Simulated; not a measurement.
# The self-interstitial Hf_i (6-fold void) in HfO2 (P2_1/c) at charge +2

How does the lattice of HfO2 (P2_1/c) respond to Hf_i (6-fold void) at charge +2, and which states lie at the filling edge? The model is a cell of 96 host atoms with 1 Hf put in.

Calculated with an electronic-structure code; plane-wave PAW DFT, r2SCAN and PBEsol; relaxation and single points of a defect supercell at fixed charge in a uniform background.

This is a report of a sequence of runs, with most program output left out.

## Step 1: The structure

The cell holds 97 atoms: 33 Hf and 64 O. Its edges and angles: a = 10.229 Å, b = 10.363 Å, c = 10.593 Å, α = 90.0°, β = 99.5°, γ = 90.0°. It derives from HfO2 (space group P2_1/c). Nearest the centre at fractional (0.435, 0.235, 0.483): Hf97 at 0.00 Å, O11 at 2.00 Å, Hf15 at 2.02 Å, O19 at 2.02 Å, O60 at 2.04 Å, O22 at 2.13 Å, O69 at 2.21 Å, O5 at 2.58 Å. The cell carries charge +2.

The host's dielectric constants go in as inputs: principal values (4.68, 5.06, 5.10) for the electrons alone, principal values (15.30, 19.46, 21.76) with the ions, computed on the host (DFPT, PBEsol, on the r2SCAN cell), and a cell off the functional's own equilibrium shifts the ionic part.

The cell's shortest repeat is 10.2 Å.

The total moment is held at 2 μB.

## Step 2: Relaxation, r2SCAN

Each atom starts 0.05 Å or so off its site in a random direction. Forces are taken at one point at (¼, ¼, ¼). The cell holds 2 electrons fewer than the neutral one, with a uniform background that keeps it neutral on the whole. The moment is locked at 2 μB to get this spin state; other moments, where tried, are runs of their own.

Input file qp2_M2.relax/input.yaml:

```yaml
crystal:
  lattice:
    - [5.11472524, 0.0, 0.00439096]
    - [0.0, 5.18131434, 0.0]
    - [-0.8752188, 0.0, 5.22383757]
  atoms:
    - { symbol: Hf, position: [0.27617734, 0.45817284, 0.70826142] }
    - { symbol: Hf, position: [0.72382266, 0.95817284, 0.79173858] }
    - { symbol: Hf, position: [0.72382266, 0.54182716, 0.29173858] }
    - { symbol: Hf, position: [0.27617734, 0.04182716, 0.20826142] }
    - { symbol: O, position: [0.44799697, 0.74237157, 0.97842192] }
    - { symbol: O, position: [0.55200303, 0.24237157, 0.52157808] }
    - { symbol: O, position: [0.55200303, 0.25762843, 0.02157808] }
    - { symbol: O, position: [0.44799697, 0.75762843, 0.47842192] }
    - { symbol: O, position: [0.06994267, 0.33347536, 0.34426322] }
    - { symbol: O, position: [0.93005733, 0.83347536, 0.15573678] }
    - { symbol: O, position: [0.93005733, 0.66652464, 0.65573678] }
    - { symbol: O, position: [0.06994267, 0.16652464, 0.84426322] }
  supercell: [2, 2, 2]
  defects:
    - { interstitial: { symbol: Hf, position: [0.434648, 0.235182, 0.483403] } }
total_charge: 2
basis:
  ecutwfc: 500
  xc_grid: 2
hamiltonian:
  xc: r2scan
  pseudopotentials: { kind: paw, paw: { folder: soft_1 } }
kpoints:
  mp_grid: { grid: [1, 1, 1], shift: [0.25, 0.25, 0.25] }
magnetization:
  spin_polarized: true
  initial_magnetization: 2
  spin_locking: { lock_magnetization: hard }
scf:
  occupations: { method: fixed }
  max_iter: 100
output:
  forces: true
  charged_corrections:
    epsilon: [[5.04, 0.0, 0.14], [0.0, 5.06, 0.0], [0.14, 0.0, 4.74]]
    static_epsilon: [[21.35, 0.0, 1.58], [0.0, 19.46, 0.0], [1.58, 0.0, 15.71]]
relax:
  f_tol: 0.02
  max_steps: 80
  random_displacement: { amplitude: 0.05, seed: 8995 }
checkpoint:
  write: "../qp2_M2.relax.run"
  compress: false
  write_wavefunctions: true
  write_every: 100000
```

The run is started by

```
> dft run input.yaml --threads 32 --pin off --max-ram 56524MiB --backend cuda --events-out ev --progress --plain --runs-dir out --max-vram 78GiB
```

Run time: 22 s. Hardware: 1 × NVIDIA GB200 with 32 threads of Arm Neoverse V2, shared host; peak memory 4.1 GiB.

Step by step:

```tsv
step	energy less that of the first step (eV)	largest force component (eV/Å)
1	0.0000	22.0246
2	-6.7518	7.9377
3	-10.0192	4.0240
4	-10.9756	1.3214
5	-11.1130	0.3818
6	-11.1237	0.5351
7	-11.1463	0.1311
8	-11.1488	0.0531
9	-11.1497	0.0218
10	-11.1499	0.0036
```

The atoms that moved most (Å, from the sites as typed, ahead of the random displacement, the mean shift of all atoms taken out):

```tsv
atom	dx	dy	dz	length
O6	0.198	0.195	0.321	0.425
Hf15	-0.221	-0.003	0.345	0.410
Hf49	0.212	0.034	-0.095	0.235
O11	0.124	0.157	-0.061	0.209
O19	0.018	-0.123	0.152	0.197
O20	-0.132	0.085	0.118	0.197
Hf97	0.027	-0.045	-0.183	0.190
Hf2	-0.032	0.180	-0.024	0.185
```

The largest force component ends at 0.0036 eV/Å, within the tolerance of 0.02 eV/Å. The energy fell by 11.15 eV, counted from the randomly displaced start.

Neighbours of Hf97 at the end:

```tsv
atom	distance (Å)
O11	2.050
O60	2.085
O19	2.145
O22	2.159
O69	2.228
O6	2.310
O5	2.470
Hf15	2.598
```

## Step 3: Levels and charges at this geometry

The relaxed structure is kept and the sampling changed to a 2×2×2 shifted mesh. This run also reports how far each state near the gap is spread, and the spin density at the nuclei.

The sampling is now a 2×2×2 shifted mesh.

Input file qp2_M2.point/input.yaml:

```yaml
crystal:
  checkpoint: "../qp2_M2.relax.run"
  host: checkpoint
total_charge: 2
basis:
  ecutwfc: 500
  xc_grid: 2
hamiltonian:
  xc: r2scan
  pseudopotentials: { kind: paw, paw: { folder: soft_1 } }
kpoints:
  mp_grid: { grid: [2, 2, 2], shift: [0.5, 0.5, 0.5] }
magnetization:
  spin_polarized: true
  initial_magnetization: 2
  spin_locking: { lock_magnetization: hard }
scf:
  occupations: { method: fermi_dirac, width: 0.01 }
  max_iter: 100
output:
  forces: true
  eigenvalues: true
  charged_corrections:
    epsilon: [[5.04, 0.0, 0.14], [0.0, 5.06, 0.0], [0.14, 0.0, 4.74]]
    static_epsilon: [[21.35, 0.0, 1.58], [0.0, 19.46, 0.0], [1.58, 0.0, 15.71]]
    defect_position: [0.434648, 0.235182, 0.483403]
  eigenstates: { localisation: true }
  populations: true
  efg: {}
  band_densities: [{ bands: [v1, v1] }, { bands: [c1, c1] }]
  write_density: true
  write_potential: true
  volumetric_format: npy
  elf: true
checkpoint:
  read: "../qp2_M2.relax.run"
  write: "../qp2_M2.point.run"
  compress: false
  write_wavefunctions: false
  write_every: 100000
```

Elapsed: 19 s, on 1 × NVIDIA GB200 with 32 threads; peak memory 5.2 GiB.

Under r2SCAN at a 2×2×2 shifted mesh the largest force component on this structure is 0.01 eV/Å.

From eigenstates.tsv, first k-point; energies on the run's zero. The participation number counts the atoms that a state is spread over, of 97; bands count from 0.

```tsv
spin	band	energy (eV)	occupation	participation	largest share on	share
down	613	12.519	1.00	47.7	O34	0.04
down	614	12.549	1.00	41.0	O47	0.06
down	615	12.599	1.00	54.1	O48	0.04
down	616	12.643	1.00	34.4	O93	0.07
down	617	12.829	1.00	33.3	O96	0.05
down	618	12.854	1.00	34.6	O81	0.05
down	619	16.991	0.00	10.5	Hf97	0.24
down	620	17.480	0.00	18.5	Hf97	0.17
down	621	17.882	0.00	58.7	Hf27	0.04
down	622	17.938	0.00	52.9	Hf40	0.05
down	623	18.047	0.00	55.1	Hf2	0.05
up	615	12.593	1.00	53.5	O48	0.04
up	616	12.638	1.00	35.0	O93	0.07
up	617	12.824	1.00	32.4	O96	0.06
up	618	12.849	1.00	35.5	O81	0.05
up	619	15.863	1.00	7.0	Hf97	0.30
up	620	16.276	1.00	6.8	Hf97	0.30
up	621	17.787	0.00	46.4	Hf26	0.06
up	622	17.845	0.00	53.9	Hf13	0.05
up	623	17.940	0.00	48.2	Hf26	0.06
up	624	18.049	0.00	57.3	Hf1	0.05
up	625	18.105	0.00	56.9	Hf27	0.05
```

Under r2SCAN at the first k-point of a 2×2×2 shifted mesh, the highest filled state is spin up, spread over 7 of 97 atoms, and the lowest empty one, 0.72 eV above it, is spin down, spread over 10 of 97 atoms.

The largest moments in the atoms' spheres: Hf97 0.28, Hf49 0.13, Hf15 0.13, O60 0.04, O11 0.02, O53 0.02 μB.

Contact couplings A = (2/3) μ0 ge μB gN μN ρs / (2S h), for each element's most abundant magnetic isotope:

```tsv
atom	isotope	distance from the centre (Å)	contact spin density (e/Å³)	A (MHz)
Hf97	177Hf	0.19	3.94	52.9
Hf49	177Hf	2.90	1.35	18.2
O53	17O	3.37	0.173	-7.8
Hf50	177Hf	5.30	0.447	6.0
O5	17O	2.41	0.122	-5.5
Hf2	177Hf	2.93	-0.371	-5.0
O60	17O	2.19	0.0913	-4.1
Hf26	177Hf	3.03	-0.286	-3.8
O19	17O	2.10	0.0808	-3.6
O54	17O	4.82	0.0762	-3.4
```

## Step 4: Single point, PBEsol

PBEsol on the same structure is run to see how far the result rests on the functional, though not on the errors that semilocal functionals share; the sampling changes too, to one point at (¼, ¼, ¼), so differences hold both changes.

The sampling is now one point at (¼, ¼, ¼).

Input file qp2_M2.pbesol/input.yaml:

```yaml
crystal:
  checkpoint: "../qp2_M2.relax.run"
  host: checkpoint
total_charge: 2
basis:
  ecutwfc: 420
  xc_grid: 2
hamiltonian:
  xc: pbesol
  pseudopotentials: { kind: paw, paw: { folder: soft_1 }, xc_functional: pbe }
kpoints:
  mp_grid: { grid: [1, 1, 1], shift: [0.25, 0.25, 0.25] }
magnetization:
  spin_polarized: true
  initial_magnetization: 2
  spin_locking: { lock_magnetization: hard }
scf:
  occupations: { method: fermi_dirac, width: 0.01 }
  max_iter: 100
output:
  forces: true
  eigenvalues: true
  charged_corrections:
    epsilon: [[5.04, 0.0, 0.14], [0.0, 5.06, 0.0], [0.14, 0.0, 4.74]]
    static_epsilon: [[21.35, 0.0, 1.58], [0.0, 19.46, 0.0], [1.58, 0.0, 15.71]]
    defect_position: [0.434648, 0.235182, 0.483403]
checkpoint:
  write: "../qp2_M2.pbesol.run"
  compress: false
  write_wavefunctions: false
  write_every: 100000
```

The job ended after 4.8 s (1 × NVIDIA GB200 with 32 threads; peak memory 1.4 GiB).

Under PBEsol at one point at (¼, ¼, ¼) the largest force component on this structure is 0.26 eV/Å, so it isn't at rest in these settings. Filled and empty levels lie 0.17 eV apart, against 0.72 eV under r2SCAN at the same k-points.

The largest moments in the atoms' spheres: Hf97 0.26, Hf49 0.12, Hf15 0.12, O60 0.04, Hf2 0.02, O11 0.02 μB.

From the caveats of place-levels on the r2SCAN run of this state at a 2×2×2 shifted mesh, each cut to its opening words:

- charge +2 (2 μB): it parts from the run that its charge is read beside by 2 carriers, of which the mean alone is read, by the spins about the atoms: that is narrow, but one of [...]
- charge +2 (2 μB): its alignment with the host at atomic sites is doubtful: the mean over the far sites moves by +0.0535 eV from their farther parts to their nearer, more than [...]
- charge +2 (2 μB): flagged: stability check not made

## Step 5: What came out

| Property | Result |
| --- | --- |
| charge | +2 |
| total moment | 2.00 μB, locked in the input |
| energy over the lowest state of this charge, uncorrected | 0.05 eV |
| energy gained in the first finished relaxation of this state as set up | 11.15 eV, from the start as set up |
| largest displacement from the places given at the start (r2SCAN) | 0.42 Å |
| neighbours of Hf97 (r2SCAN) | O 2.05, O 2.09, O 2.14, O 2.16, O 2.23, O 2.31 Å |
| correction by place-levels, image charge and alignment (r2SCAN) | 1.15 eV |
| highest filled state at the first k-point | spin up, spread over 7 of 97 atoms |
| lowest empty state at the first k-point | 0.72 eV above it, spin down, spread over 10 of 97 atoms |
| largest contact hyperfine coupling | 53 MHz (177Hf, Hf97) |

What this shows: At charge +2 the cell relaxes by 11.15 eV from its start (a figure that depends in part on that start) in its first finished relaxation; after the last one (r2SCAN) atoms stand up to 0.42 Å from the places given at the start; at the first k-point the highest filled state is spread over 7 of 97 atoms and the lowest empty one lies 0.72 eV above it. place-levels (r2SCAN) holds charge +2 at 0 μB (lowest) and 2 μB (0.05 eV over the lowest), and puts (+3/+2) at 3.23 eV and (+2/+1) at 3.54 eV above the valence top, with a gap of 4.60 eV. Another run of this charge, with another spin or start, lies 0.05 eV lower under r2SCAN at a 2×2×2 shifted mesh, a margin that sampling or further relaxation can turn. The energy fell by 11.150 eV from the randomly displaced start; against the sites as typed, O6 ends farthest off, by 0.42 Å, once the mean shift is taken out. Keep in mind: r2SCAN makes the gap too small and tends to spread out bound carriers; spin–orbit coupling, which can matter with heavy atoms, is left out.

[Logs are printed without paths, hosts, clocks, repeated set-up lines and the standing remarks that a program may print on its own settings, such as how far it seeks lower states.]

[Hosts, paths, dates, database ids (printed as entryN), source tags and the programs' standing remarks are cut or masked in the printed files.]

[A defect's name tells the site on which it was built; relaxed atoms can leave that site.]

[For some hosts the program warned that the k-mesh of the response run may be too coarse for force constants and the static dielectric constant; such warnings are not shown here.]
